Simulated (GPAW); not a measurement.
# Local fields in the dielectric function of TePb (Fm-3m), part 2 of 2

Aim: the dielectric function of TePb (Fm-3m), with and without local fields.

GPAW 26.7.0; PBE and many-body steps on it, plane waves.

So far. Step 4 (ALDA response): The static value is 29.44. Step 5 (RPA response, local-field cutoff (8×8×8 mesh, 89 bands …): The static value is 30.58.

### 6. RPA response, fewer bands (8×8×8 mesh, 12 bands, screening to 50 eV, broadening 0.2 eV)

Level of this step: linear response, RPA, on PBE, plane waves, PAW (GPAW).

run.py reads:

```python
import json
import numpy as np
from gpaw.mpi import world
from gpaw.response.df import DielectricFunction

df = DielectricFunction('full.gpw',
    ecut=50,
    nbands=12,
    eta=0.2,
    frequencies={'type': 'nonlinear', 'domega0': 0.05, 'omega2': 10.0},
    intraband=False,
    txt='df.txt')
res = {'optical': {}, 'eels': []}
for d in 'x':
    y0, y = df.get_dielectric_function(direction=d, xc='RPA', filename=None)
    res['optical'][d] = [y0.real, y0.imag, y.real, y.imag]
res['w'] = df.get_frequencies()
for q_c in []:
    res['eels'].append(df.get_eels_spectrum(q_c=q_c, xc='RPA', filename=None))

if world.rank == 0:
    with open('result.json', 'w') as f:
        json.dump(res, f, default=lambda x: x.tolist())
```

Started as:

```bash
mpirun -n 8 gpaw python run.py
```

Numbers of over 12 decimals in the logs are rounded to 6 here.

The program printed:

```text
Using integrator: PointIntegrator
NonLinearFrequencyDescriptor(from 0.000 to 22.329 eV, 233 points)
Nonperiodic BCs:  [False False False]
Using integrator: PointIntegrator
NonLinearFrequencyDescriptor(from 0.000 to 22.329 eV, 233 points)
Nonperiodic BCs:  [False False False]

Calculating chi0 body with:
    Ground state adapter containing:
    Number of spins: 1
    Number of kpoints: 512
    Number of irreducible kpoints: 29
    Number of completely occupied states: 10
    Number of partially occupied states: 10
    Occupied states memory: 2.109375 M / cpu

[...]
Number of spins: 1
    Number of kpoints: 512
    Number of irreducible kpoints: 29
    Number of completely occupied states: 10
    Number of partially occupied states: 10
    Occupied states memory: 2.109375 M / cpu

    Linear response parametrization:
    Number of frequency points: 233
    Planewave cutoff: 50.0
    Number of bands: 12
    Number of planewaves: 59
    Broadening (eta): 0.2
Integrating chi0 head and wings.

Symmetries of q_c:
    Direct symmetries (Uq -> q): 48
    Indirect symmetries (TUq -> q): 0
In total 48 allowed symmetries.

  [... matrices ...]
29 groups of equivalent kpoints. 94.3359375% reduction.

Integral kind: spectral function wings
```

The job ended after 5.5 s (8 MPI ranks of Intel Xeon Platinum 8488C (Sapphire Rapids), shared host; peak memory 1.4 GiB; 41 s of CPU time).

Numbers from this step:

```
ε at zero frequency           : 26.04
the same without local fields : 27.61
```

### 7. RPA response, scissors (8×8×8 mesh, 89 bands, screening to 50 eV, broadening 0.2 eV)

Changes to run.py since step 6:

```diff
@@ -7,3 +7,3 @@
     ecut=50,
-    nbands=12,
+    nbands=89,
     eta=0.2,
@@ -11,2 +11,3 @@
     intraband=False,
+    eshift=1.5,
     txt='df.txt')
```

Started as:

```bash
mpirun -n 8 gpaw python run.py
```

The program printed:

```text
Using integrator: PointIntegrator
NonLinearFrequencyDescriptor(from 0.000 to 75.623 eV, 367 points)
Nonperiodic BCs:  [False False False]
Using integrator: PointIntegrator
NonLinearFrequencyDescriptor(from 0.000 to 75.623 eV, 367 points)
Nonperiodic BCs:  [False False False]

Calculating chi0 body with:
    Ground state adapter containing:
    Number of spins: 1
    Number of kpoints: 512
    Number of irreducible kpoints: 29
    Number of completely occupied states: 10
    Number of partially occupied states: 10
    Occupied states memory: 2.109375 M / cpu

[...]
Number of spins: 1
    Number of kpoints: 512
    Number of irreducible kpoints: 29
    Number of completely occupied states: 10
    Number of partially occupied states: 10
    Occupied states memory: 2.109375 M / cpu

    Linear response parametrization:
    Number of frequency points: 367
    Planewave cutoff: 50.0
    Number of bands: 89
    Number of planewaves: 59
    Broadening (eta): 0.2
Integrating chi0 head and wings.

Symmetries of q_c:
    Direct symmetries (Uq -> q): 48
    Indirect symmetries (TUq -> q): 0
In total 48 allowed symmetries.

  [... matrices ...]
29 groups of equivalent kpoints. 94.3359375% reduction.

Integral kind: spectral function wings
```

The job ended after 7.2 s (8 MPI ranks; peak memory 2.4 GiB; 55 s of CPU time).

This step gave:

```yaml
eps_at_zero_frequency: 17.05
the_same_without_local_fields: 18.13
```

The static value is 17.05.

### 8. RPA response, unknown integration mode (8×8×8 mesh, 89 bands, screening to 30 eV, broadening 0.2 eV)

Changes to run.py since step 7:

```diff
@@ -6,3 +6,3 @@
 df = DielectricFunction('full.gpw',
-    ecut=50,
+    ecut=30,
     nbands=89,
@@ -11,3 +11,3 @@
     intraband=False,
-    eshift=1.5,
+    integrationmode='gaussian',
     txt='df.txt')
```

Started as:

```bash
mpirun -n 8 gpaw python run.py
```

The program printed:

```text

--- the script ended with ---
ValueError: Integration mode "gaussian" not implemented.
```

Elapsed: 14 s, on 8 MPI ranks; peak memory 1.2 GiB.

The run stopped with an error after 14 s.

The program's words: ValueError: Integration mode "gaussian" not implemented.

The fault put into this input: unknown integration mode.

### 9. The runs together

Times are wall times on 8 MPI ranks of Intel Xeon Platinum 8488C (Sapphire Rapids), shared host, good to a factor of about two.

```csv
run,ε(0),without local fields,time
RPA response,28.40,30.58,21 s
ALDA response,29.44,30.58,10 s
"RPA response, local-field cutoff (8×8×8 mesh, 89 bands, screening to 5 eV, broadening 0.2 eV)",30.58,30.58,8.3 s
"RPA response, fewer bands (8×8×8 mesh, 12 bands, screening to 50 eV, broadening 0.2 eV)",26.04,27.61,5.5 s
"RPA response, scissors (8×8×8 mesh, 89 bands, screening to 50 eV, broadening 0.2 eV)",17.05,18.13,7.2 s
```

### 10. Results

| Quantity | Value |
| --- | --- |
| RPA response | ε(0) 28.40 |
| ALDA response | ε(0) 29.44 |
| RPA response, local-field cutoff (8×8×8 mesh, 89 bands, screening to 5 eV, broadening 0.2 eV) | ε(0) 30.58 |
| RPA response, fewer bands (8×8×8 mesh, 12 bands, screening to 50 eV, broadening 0.2 eV) | ε(0) 26.04 |
| RPA response, scissors (8×8×8 mesh, 89 bands, screening to 50 eV, broadening 0.2 eV) | ε(0) 17.05 |

**Reading.** In the optical limit the electronic ε(0) is 28.40, against 30.58 without local fields. ALDA response: ε(0) = 29.44. RPA response, local-field cutoff (8×8×8 mesh, 89 bands, screening to 5 eV, broadening 0.2 eV): ε(0) = 30.58. RPA response, fewer bands (8×8×8 mesh, 12 bands, screening to 50 eV, broadening 0.2 eV): ε(0) = 26.04. RPA response, scissors (8×8×8 mesh, 89 bands, screening to 50 eV, broadening 0.2 eV): ε(0) = 17.05. ε(0) converges slowly with a Γ-centred mesh, and this one is not shown settled. Unless a shift is named, the levels are those of the density functional, and only a kernel with a long-range part can bind an exciton.

[Paths, hosts, dates, memory and timing lines, banners, echoed tables and standing remarks are left out of the program output.]

[Logs are printed without paths, hosts, clocks, repeated set-up lines and the standing remarks that a program may print on its own settings, such as how far it seeks lower states.]

[Runs of the session that timed out or met a known fault of the program may be left out.]

[Hosts, paths, dates, database ids (printed as entryN), source tags and the programs' standing remarks are cut or masked in the printed files.]
